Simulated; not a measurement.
**Surface bands of Ta(111), 11 layers**

Aim: the slab bands of Ta(111), 11 layers, with their weight on the outer layers.

Calculated with an electronic-structure code; plane-wave DFT, PBEsol, built-in PAW, in the first sound run; inputs show where later runs differ.

The experiments to compare with:

For Ta (clean (111) face, a compiled value), “Anisotropic work function of elemental crystals” (2019, arxiv:1902.07811) quotes earlier work: work function (clean (111) face, a compiled value) 3.5 eV.

### 1. The starting structure

The cell holds 11 atoms: 11 Ta. Cell: a = 4.681 Å, b = 4.681 Å, c = 27.555 Å, α = 90.0°, β = 90.0°, γ = 60.0°. Vacuum lies along c.

### 2. Relaxing the slab

The structure is relaxed first, because levels and dipoles at a surface follow the positions of the outer atoms.

The input, input.yaml:

```yaml
crystal:
  lattice:
    - [4.6810468915, 0.0, 0.0]
    - [2.3405234457, 4.0539055243, 0.0]
    - [0.0, 0.0, 27.5551469551]
  atoms:
    - { symbol: Ta, position: [0.6666666667, 0.6666666667, 0.3266177464] }
    - { symbol: Ta, position: [0.0, 0.0, 0.3612941971] }
    - { symbol: Ta, position: [0.3333333333, 0.3333333333, 0.3959706478] }
    - { symbol: Ta, position: [0.6666666667, 0.6666666667, 0.4306470986] }
    - { symbol: Ta, position: [0.0, 0.0, 0.4653235493] }
    - { symbol: Ta, position: [0.3333333333, 0.3333333333, 0.5] }
    - { symbol: Ta, position: [0.6666666667, 0.6666666667, 0.5346764507] }
    - { symbol: Ta, position: [0.0, 0.0, 0.5693529014] }
    - { symbol: Ta, position: [0.3333333333, 0.3333333333, 0.6040293522] }
    - { symbol: Ta, position: [0.6666666667, 0.6666666667, 0.6387058029] }
    - { symbol: Ta, position: [0.0, 0.0, 0.6733822536] }
kpoints:
  mp_grid: { grid: [12, 12, 1] }
hamiltonian:
  xc: pbesol
scf:
  occupations: { method: fermi_dirac, width: 0.1 }
  convergence: { dr2_threshold: 1.0e-08 }
efield:
  axis: 3
  dipole_correction: true
  ramp_position: 0.97
  ramp_width: 0.06
relax:
  f_tol: 0.01
  max_steps: 60
  constraints: [{ sites: [3, 4, 5, 6, 7] }]
output:
  write_potential: true
  write_density: true
  volumetric_format: npy
```

Started as:

```
$ dft run input.yaml --threads 8 --pin off --max-ram 12288MiB --backend cpu --events-out ev --progress --plain --runs-dir out
```

Numbers of over 12 decimals in the logs are rounded to 6 here.

The log of the run:

```text
Engine: dft, aarch64-unknown-linux-gnu
Pseudopotentials: kind: paw
Pseudopotential: Ta, paw, valence charge 13, recommended cutoff 420 eV (normal), Ta.paw
Functional definition: PBEsol
  exchange = pbesol_x
  correlation = pbesol_c
Crystal: 11 atoms, lattice volume = 522.901 Å³
Basis set: ecut = 420 eV, 10215 PW (Γ), exchange–correlation on 64×64×384 points (8 copies of the dense FFT grid, shifted against one another)
Bands: 86, of which v1, the nominal top of the filled ones, is band 72 counted from 1 (71 counted from 0)
Symmetry: 6 space group operations
k-points: 19 of 144 (time reversal used)
Non-local potential: Ta, projectors of the file, l = 0: 3, l = 1: 2, l = 2: 2, l = 3: 1
PAW form: soft (Blöchl's): semilocal exchange-correlation on the pseudo side does not see the compensation charge
PAW frozen core: Ta, regenerated for the run's functional, and the local potential with it (the file was generated under x = pbe(κ = 0.804, μ = 0.219515), c = pbe(β = 0.066725))
PAW one-centre angular grid: Ta, 590 points (default); XC on 64 Gauss nodes
Initial density: superposition of atomic densities (neutral atoms: chi_scale 0, normalization atom), corrected by the library's trained network
Initial wavefunctions: pseudopotential atomic-orbital guess
Functional: x = pbesol(κ = 0.804, μ = 0.123457), c = pbesol(β = 0.046)
SCF iter   1: F=—  HF=-107863.625762 eV  |F-HF|=—  |Δ(HF+E_count)|=         —  Δρ=5.11e-3  dr2=2.03e0  ethr=1.77e-3  p=0.000 e·Å  D=7.41e-14 V/Å  ΔV_dip=-0.00 eV  dr2_dipole=2.19e-6  V_vac-E_F(+/−)=4.10/4.10 eV  ⟨swp⟩=11.4  Hψ=8094  notcnv=0
efield: sawtooth ramp at fractional position 0.9700 (set: `efield.ramp_position`, or a place that a band, a saddle search or an elastic batch's reference lends), width 0.0600; the density the first Hamiltonian is built on has a dipole p = 0.000 e·Å; the dipole correction subtracts the counter field D = 7.41e-14 V/Å, which shifts the + side's vacuum level by -0.00 eV against the − side's; the planar-averaged density in the ramp window peaks in size at 1.3e-5 e/Å³
preconditioner: auto → LDOS  [metal: Δε(μ)=0.008 eV  Ē_g=3.463 eV  σ=0.100 eV  W_gap=0.02  n_scr=96 (ndim 8)  ℏωp=12.0 eV  f_vac=0.531  D(μ)=14.84/eV (n_scr^D=108)  β→1.0]
SCF iter   2: F=—  HF=-107863.552951 eV  |F-HF|=—  |Δ(HF+E_count)|=   7.28e-2  Δρ=2.02e-3  dr2=8.89e-2  ethr=1.42e-3  p=0.000 e·Å  D=1.15e-5 V/Å  ΔV_dip=-0.00 eV  dr2_dipole=4.48e-10  V_vac-E_F(+/−)=3.60/3.60 eV  ⟨swp⟩=3.2  Hψ=2098  notcnv=0
SCF iter   3: F=—  HF=-107863.552324 eV  |F-HF|=—  |Δ(HF+E_count)|=   6.28e-4  Δρ=6.26e-4  dr2=1.38e-2  ethr=6.21e-5  p=0.000 e·Å  D=1.29e-6 V/Å  ΔV_dip=-0.00 eV  dr2_dipole=4.05e-9  V_vac-E_F(+/−)=3.65/3.65 eV  ⟨swp⟩=2.0  Hψ=2231  notcnv=0
SCF iter   4: F=—  HF=-107863.551668 eV  |F-HF|=—  |Δ(HF+E_count)|=   6.56e-4  Δρ=1.29e-4  dr2=1.90e-4  ethr=9.67e-6  p=-0.000 e·Å  D=-7.19e-6 V/Å  ΔV_dip=0.00 eV  dr2_dipole=6.02e-9  V_vac-E_F(+/−)=3.60/3.60 eV  ⟨swp⟩=2.1  Hψ=2037  notcnv=0
SCF iter   5: F=—  HF=-107863.551732 eV  |F-HF|=—  |Δ(HF+E_count)|=   6.43e-5  Δρ=4.73e-5  dr2=4.01e-5  ethr=1.33e-7  p=0.000 e·Å  D=7.02e-7 V/Å  ΔV_dip=-0.00 eV  dr2_dipole=2.45e-8  V_vac-E_F(+/−)=3.59/3.59 eV  ⟨swp⟩=3.4  Hψ=3106  notcnv=0
SCF iter   6: F=—  HF=-107863.551731 eV  |F-HF|=—  |Δ(HF+E_count)|=   1.52e-6  Δρ=2.03e-5  dr2=5.91e-6  ethr=2.80e-8  p=-0.000 e·Å  D=-1.50e-6 V/Å  ΔV_dip=0.00 eV  dr2_dipole=2.65e-9  V_vac-E_F(+/−)=3.58/3.58 eV  ⟨swp⟩=2.4  Hψ=2798  notcnv=0
SCF iter   7: F=—  HF=-107863.552330 eV  |F-HF|=—  |Δ(HF+E_count)|=   5.99e-4  Δρ=4.58e-6  dr2=3.29e-7  ethr=4.13e-9  p=-0.000 e·Å  D=-2.01e-7 V/Å  ΔV_dip=0.00 eV  dr2_dipole=2.09e-10  V_vac-E_F(+/−)=3.57/3.57 eV  ⟨swp⟩=2.1  Hψ=2712  notcnv=0
SCF iter   8: F=—  HF=-107863.552330 eV  |F-HF|=—  |Δ(HF+E_count)|=   1.59e-7  Δρ=1.47e-6  dr2=2.33e-8  ethr=2.30e-10  p=-0.000 e·Å  D=-9.94e-8 V/Å  ΔV_dip=0.00 eV  dr2_dipole=2.62e-14  V_vac-E_F(+/−)=3.57/3.57 eV  ⟨swp⟩=2.4  Hψ=2507  notcnv=0
SCF iter   9: F=-107863.552330 eV  HF=-107863.552330 eV  |F-HF|=4.10e-9  |Δ(HF+E_count)|=   1.90e-8  Δρ=4.05e-7  dr2=1.48e-9  ethr=6.99e-12  p=-0.000 e·Å  D=-9.91e-8 V/Å  ΔV_dip=0.00 eV  dr2_dipole=8.10e-12  V_vac-E_F(+/−)=3.57/3.57 eV  ⟨swp⟩=11.0  Hψ=11833  notcnv=0
SCF 1 converged in 9 iterations: F = -107863.552330 eV  dr2 = 1.48e-9
  greatest PAW one-centre occupation: 1.000 electrons in one spin orbital (limit 2), on the Ta atom at site 1 (counted from 0), in its partial waves of l = 0
relax step   1: F+E_penalty+E_count = -107863.55233048 eV  Δ(F+E_penalty+E_count) = +0.000e0 eV  max|allowed force component| = 2.336e0 eV/Å  Δτ_max = 0.0000 Å  (9 SCF iters, accepted)
Initial density: handed on by an earlier stage of this run
Initial wavefunctions: those handed on with the density
iter 1 solved again at ethr=6.59e-4 eV; its pass at ethr=3.10e-3 eV (dr2=9.42e-1 eV) is discarded
SCF iter   1: F=—  HF=-107864.525968 eV  |F-HF|=—  |Δ(HF+E_count)|=         —  Δρ=9.15e-3  dr2=9.84e-1  ethr=6.59e-4  p=-0.000 e·Å  D=-9.90e-8 V/Å  ΔV_dip=0.00 eV  dr2_dipole=1.81e-10  V_vac-E_F(+/−)=3.62/3.62 eV  ⟨swp⟩=1.5  Hψ=5760  notcnv=0
efield: sawtooth ramp at fractional position 0.9700 (set: `efield.ramp_position`, or a place that a band, a saddle search or an elastic batch's reference lends), width 0.0600; the density the first Hamiltonian is built on has a dipole p = -0.000 e·Å; the dipole correction subtracts the counter field D = -9.90e-8 V/Å, which shifts the + side's vacuum level by +0.00 eV against the − side's; the planar-averaged density in the ramp window peaks in size at 1.1e-6 e/Å³
preconditioner: auto → LDOS  [metal: Δε(μ)=0.004 eV  Ē_g=3.593 eV  σ=0.100 eV  W_gap=0.01  n_scr=96 (ndim 8)  ℏωp=12.0 eV  f_vac=0.547  D(μ)=14.06/eV (n_scr^D=96)  β→1.0]
SCF iter   2: F=—  HF=-107864.442039 eV  |F-HF|=—  |Δ(HF+E_count)|=   8.39e-2  Δρ=4.33e-3  dr2=3.17e-1  ethr=6.59e-4  p=0.000 e·Å  D=3.55e-5 V/Å  ΔV_dip=-0.00 eV  dr2_dipole=5.10e-9  V_vac-E_F(+/−)=3.58/3.58 eV  ⟨swp⟩=4.9  Hψ=4036  notcnv=0
SCF iter   3: F=—  HF=-107864.394927 eV  |F-HF|=—  |Δ(HF+E_count)|=   4.71e-2  Δρ=1.22e-3  dr2=1.84e-2  ethr=2.22e-4  p=-0.000 e·Å  D=-1.04e-5 V/Å  ΔV_dip=0.00 eV  dr2_dipole=7.09e-7  V_vac-E_F(+/−)=3.69/3.69 eV  ⟨swp⟩=2.4  Hψ=2924  notcnv=0
SCF iter   4: F=—  HF=-107864.393532 eV  |F-HF|=—  |Δ(HF+E_count)|=   1.40e-3  Δρ=3.63e-4  dr2=2.24e-3  ethr=1.29e-5  p=0.000 e·Å  D=1.61e-5 V/Å  ΔV_dip=-0.00 eV  dr2_dipole=5.81e-7  V_vac-E_F(+/−)=3.73/3.73 eV  ⟨swp⟩=2.1  Hψ=2981  notcnv=0
[...]
SCF iter   9: F=—  HF=-107864.486771 eV  |F-HF|=—  |Δ(HF+E_count)|=   7.95e-8  Δρ=9.12e-7  dr2=1.05e-8  ethr=6.99e-12  p=-0.000 e·Å  D=-1.09e-7 V/Å  ΔV_dip=0.00 eV  dr2_dipole=4.14e-11  V_vac-E_F(+/−)=3.96/3.96 eV  ⟨swp⟩=11.3  Hψ=13114  notcnv=0
SCF iter  10: F=-107864.486771 eV  HF=-107864.486771 eV  |F-HF|=3.03e-9  |Δ(HF+E_count)|=   1.04e-8  Δρ=3.98e-7  dr2=2.52e-9  ethr=6.99e-12  p=0.000 e·Å  D=2.79e-7 V/Å  ΔV_dip=-0.00 eV  dr2_dipole=1.99e-11  V_vac-E_F(+/−)=3.96/3.96 eV  ⟨swp⟩=10.3  Hψ=11371  notcnv=0
SCF 3 converged in 10 iterations: F = -107864.486771 eV  dr2 = 2.52e-9
relax step   3: F+E_penalty+E_count = -107864.48677117 eV  Δ(F+E_penalty+E_count) = -9.215e-2 eV  max|allowed force component| = 5.640e-1 eV/Å  Δτ_max = 0.1439 Å  (10 SCF iters, accepted)
[...]
relax step   4: F+E_penalty+E_count = -107864.51362176 eV  Δ(F+E_penalty+E_count) = -2.685e-2 eV  max|allowed force component| = 6.836e-2 eV/Å  Δτ_max = 0.0377 Å  (8 SCF iters, accepted)
[...]
relax step   5: F+E_penalty+E_count = -107864.51439601 eV  Δ(F+E_penalty+E_count) = -7.742e-4 eV  max|allowed force component| = 1.593e-2 eV/Å  Δτ_max = 0.0118 Å  (8 SCF iters, accepted)
SCF iter   1: F=—  HF=-107864.513892 eV  |F-HF|=—  |Δ(HF+E_count)|=         —  Δρ=1.21e-4  dr2=5.81e-4  ethr=5.48e-6  p=-0.000 e·Å  D=-2.34e-9 V/Å  ΔV_dip=0.00 eV  dr2_dipole=3.33e-13  V_vac-E_F(+/−)=3.89/3.89 eV  ⟨swp⟩=1.4  Hψ=2056  notcnv=0
efield: sawtooth ramp at fractional position 0.9700 (set: `efield.ramp_position`, or a place that a band, a saddle search or an elastic batch's reference lends), width 0.0600; the density the first Hamiltonian is built on has a dipole p = -0.000 e·Å; the dipole correction subtracts the counter field D = -2.34e-9 V/Å, which shifts the + side's vacuum level by +0.00 eV against the − side's; the planar-averaged density in the ramp window peaks in size at 1.1e-6 e/Å³
preconditioner: auto → LDOS  [metal: Δε(μ)=0.005 eV  Ē_g=3.645 eV  σ=0.100 eV  W_gap=0.01  n_scr=96 (ndim 8)  ℏωp=12.0 eV  f_vac=0.550  D(μ)=13.30/eV (n_scr^D=96)  β→1.0]
SCF iter   2: F=—  HF=-107864.513867 eV  |F-HF|=—  |Δ(HF+E_count)|=   2.50e-5  Δρ=4.74e-5  dr2=3.31e-5  ethr=4.07e-7  p=-0.000 e·Å  D=-2.81e-7 V/Å  ΔV_dip=0.00 eV  dr2_dipole=2.48e-9  V_vac-E_F(+/−)=3.89/3.89 eV  ⟨swp⟩=2.0  Hψ=2199  notcnv=0
SCF iter   3: F=—  HF=-107864.513857 eV  |F-HF|=—  |Δ(HF+E_count)|=   1.01e-5  Δρ=2.13e-5  dr2=8.25e-6  ethr=2.31e-8  p=0.000 e·Å  D=4.56e-7 V/Å  ΔV_dip=-0.00 eV  dr2_dipole=1.44e-9  V_vac-E_F(+/−)=3.89/3.89 eV  ⟨swp⟩=2.9  Hψ=3423  notcnv=0
SCF iter   4: F=—  HF=-107864.514452 eV  |F-HF|=—  |Δ(HF+E_count)|=   5.95e-4  Δρ=5.13e-6  dr2=5.85e-7  ethr=5.77e-9  p=0.000 e·Å  D=1.12e-7 V/Å  ΔV_dip=-0.00 eV  dr2_dipole=2.88e-11  V_vac-E_F(+/−)=3.89/3.89 eV  ⟨swp⟩=2.5  Hψ=2696  notcnv=0
SCF iter   5: F=—  HF=-107864.514452 eV  |F-HF|=—  |Δ(HF+E_count)|=   2.07e-7  Δρ=1.39e-6  dr2=1.99e-8  ethr=4.09e-10  p=0.000 e·Å  D=2.95e-8 V/Å  ΔV_dip=-0.00 eV  dr2_dipole=1.20e-13  V_vac-E_F(+/−)=3.89/3.89 eV  ⟨swp⟩=2.2  Hψ=2424  notcnv=0
SCF iter   6: F=-107864.514452 eV  HF=-107864.514452 eV  |F-HF|=2.21e-9  |Δ(HF+E_count)|=   2.82e-8  Δρ=3.97e-7  dr2=3.88e-9  ethr=6.99e-12  p=-0.000 e·Å  D=-7.42e-9 V/Å  ΔV_dip=0.00 eV  dr2_dipole=1.02e-12  V_vac-E_F(+/−)=3.89/3.89 eV  ⟨swp⟩=10.8  Hψ=12063  notcnv=0
SCF 6 converged in 6 iterations: F = -107864.514452 eV  dr2 = 3.88e-9
relax step   6: F+E_penalty+E_count = -107864.51445246 eV  Δ(F+E_penalty+E_count) = -5.646e-5 eV  max|allowed force component| = 9.607e-4 eV/Å  Δτ_max = 0.0020 Å  (6 SCF iters, accepted)
NSCF: frozen V_eff on 19 k-points
the band table was solved once a step of the walk had ended and its energy, with any forces and stress, was formed, with the checks that follow a solve (7723 applications of the Hamiltonian). They found nothing against the state; the energy, forces and stress were not computed again (output.eigenvalues in the input reference)
WARN: The output density's exchange-correlation potential varies sharply where the density is thin. Do not read a vacuum level from v_tot or v_xc, or from such a field of the output density. On a cell that repeats whose density bears no net charge and no dipole along the vacuum's axis use v_es (v_loc + v_h of the components); under efield.dipole_correction with no amplitude use v_es + v_field, which holds any externa [...]
SCF converged after 6 iterations
Free energy (F): -107864.514452 eV
Harris-Foulkes:  -107864.514452 eV  (|F-HF|=2.21e-9)
Internal energy: -107864.072362 eV  (E = F + TS)
E sigma→0 (E₀):  -107864.293407 eV
Entropy (-TS):   -0.442090 eV (-40.190 meV/atom)
Fermi energy:    4.699805 eV
Dipole field:    D = 0.000001 V/Å  (p = 0.000002 e·Å, saw-weighted, corrected)
Work function:   Φ+ = 3.8940 eV   Φ− = 3.8940 eV
Levels:          The Fermi level and band energies are counted from a zero that moves with the ramp; work functions are not
--- Per-component energies (eV) ---
  E_band       = -3141.331604
  E_kinetic    = 4018.946348
  E_local      = -183434.798630  (includes V_loc(G=0)·N_el)
  E_nonlocal   = 198.300170
  E_hartree    = 89786.429100
  E_xc         = -2378.053059
  E_vxc        = -2230.513295  (∫ρ·V_xc dr)
  E_paw        = -90998.012501  (= ΣΔE_a)
  E_vpaw       = -1266.152460  (= ΣTr[D̂ρ^β])
  E_aug_tail   = 0.001512  (compensation charges beyond the density's cutoff)
  E_efield     = 0.000000  (sawtooth field / dipole correction)
  E_vefield    = -0.000000  (∫n·V_field dr)
  E_ewald      = 74940.764585
  E_core_change = 2.350111  (= ΣΔE_core)
  E_smearing   = -0.442090  (= −TS)
  E_closure    = -0.000000  (closes the sum)
  Σ components = -107864.514452   (vs F -107864.514452, Δ=0.00e0)
--- Forces (eV/Å), atoms counted from 1 ---
  atom   1  Ta    -0.00000000     0.00000000     0.00096072
  atom   2  Ta     0.00000000    -0.00000000    -0.00083884
  atom   3  Ta     0.00000000    -0.00000000     0.00034141
  atom   4  Ta    -0.00000000     0.00000000     0.82381751
  atom   5  Ta     0.00000000     0.00000000     0.01940349
  atom   6  Ta     0.00000000    -0.00000000     0.00000084
  atom   7  Ta     0.00000000    -0.00000000    -0.01940186
  atom   8  Ta     0.00000000    -0.00000000    -0.82381992
  atom   9  Ta    -0.00000000     0.00000000    -0.00034550
  atom  10  Ta    -0.00000000     0.00000000     0.00083929
  atom  11  Ta     0.00000000    -0.00000000    -0.00095795
  max |Σ_I F_I| component: 8.11e-7 eV/Å
--- Band table (eV; the first three rows and the last of 19) ---
  k-point 0: bands = [... 68 lower, 4.2438, 4.2438, 4.2465, 4.6112, 4.7409, 4.9230, 4.9230, 5.2359, ... 10 higher]
  k-point 1: bands = [... 68 lower, 4.2825, 4.2997, 4.3675, 4.7014, 4.7839, 4.9226, 4.9956, 5.2195, ... 10 higher]
  k-point 2: bands = [... 68 lower, 4.4461, 4.4518, 4.4951, 4.7645, 4.9527, 4.9930, 5.1669, 5.1856, ... 10 higher]
  k-point 18: bands = [... 68 lower, 4.3288, 4.4758, 4.4758, 4.7448, 4.7448, 4.8138, 4.8585, 4.9300, ... 10 higher]
--- Relaxed structure (6 steps of the walk, 6 accepted, 0 SCFs on fresh bases) ---
  F+E_penalty+E_count = -107864.51445246 eV   max|allowed force component| = 9.607e-4 eV/Å
  atoms:
    - { symbol: Ta, position: [0.666667, 0.666667, 0.337476] }
    - { symbol: Ta, position: [0, 0, 0.365389] }
    - { symbol: Ta, position: [0.333333, 0.333333, 0.393476] }
    - { symbol: Ta, position: [0.666667, 0.666667, 0.430647] }
    - { symbol: Ta, position: [0.0, 0.0, 0.465324] }
    - { symbol: Ta, position: [0.333333, 0.333333, 0.500000] }
    - { symbol: Ta, position: [0.666667, 0.666667, 0.534676] }
    - { symbol: Ta, position: [0.0, 0.0, 0.569353] }
    - { symbol: Ta, position: [0.333333, 0.333333, 0.606524] }
    - { symbol: Ta, position: [0.666667, 0.666667, 0.634611] }
    - { symbol: Ta, position: [0, 0, 0.662524] }
```

Wall time 2.3 min (8 threads of Arm Neoverse N1, shared host); peak memory 2.1 GiB.

Relaxation path:

```tsv
step	energy less that of the first step (eV)	largest force component (eV/Å)
1	0.0000	2.3359
2	-0.8423	0.9747
3	-0.9344	0.5640
4	-0.9613	0.0684
5	-0.9621	0.0159
6	-0.9621	0.0010
```

The run keeps the 6 symmetry operations that it works with, so distortions that break them were not tested.

The atoms that moved most (Å):

```tsv
atom	dx	dy	dz	length
Ta11	0.000	0.000	-0.299	0.299
Ta1	0.000	0.000	0.299	0.299
Ta2	0.000	0.000	0.113	0.113
Ta10	0.000	0.000	-0.113	0.113
Ta9	0.000	0.000	0.069	0.069
Ta3	0.000	0.000	-0.069	0.069
```

The relaxed structure:

```cif
data_structure
_symmetry_space_group_name_H-M 'P 1'
_symmetry_Int_Tables_number 1
_cell_length_a 4.6810
_cell_length_b 4.6810
_cell_length_c 27.5551
_cell_angle_alpha 90.000
_cell_angle_beta 90.000
_cell_angle_gamma 60.000
_cell_volume 522.90
loop_
_atom_site_label
_atom_site_type_symbol
_atom_site_fract_x
_atom_site_fract_y
_atom_site_fract_z
_atom_site_occupancy
Ta1 Ta 0.66667 0.66667 0.33748 1
Ta2 Ta 0.00000 0.00000 0.36539 1
Ta3 Ta 0.33333 0.33333 0.39348 1
Ta4 Ta 0.66667 0.66667 0.43065 1
Ta5 Ta 0.00000 0.00000 0.46532 1
Ta6 Ta 0.33333 0.33333 0.50000 1
Ta7 Ta 0.66667 0.66667 0.53468 1
Ta8 Ta 0.00000 0.00000 0.56935 1
Ta9 Ta 0.33333 0.33333 0.60652 1
Ta10 Ta 0.66667 0.66667 0.63461 1
Ta11 Ta 0.00000 0.00000 0.66252 1
```

Numbers from this step:

```
energy at zero smearing   : -107864.2934 eV
work function, upper face : 3.894 eV
```

The relaxation took 6 steps and lowered the energy by 0.96 eV; the largest force on the free atoms ends at 9.6e-4 eV/Å.

The work function of the upper face is 3.89 eV.

[end of part 1 of 3]

[Logs are printed without paths, hosts, clocks, repeated set-up lines and the standing remarks that a program may print on its own settings, such as how far it seeks lower states.]

[Hosts, paths, dates, database ids (printed as entryN), source tags and the programs' standing remarks are cut or masked in the printed files.]

[Maps of the electrostatic potential energy from the program leave out the sawtooth potential of an applied field or a dipole correction, so their vacuum need not be flat; planar profiles and work functions include it.]
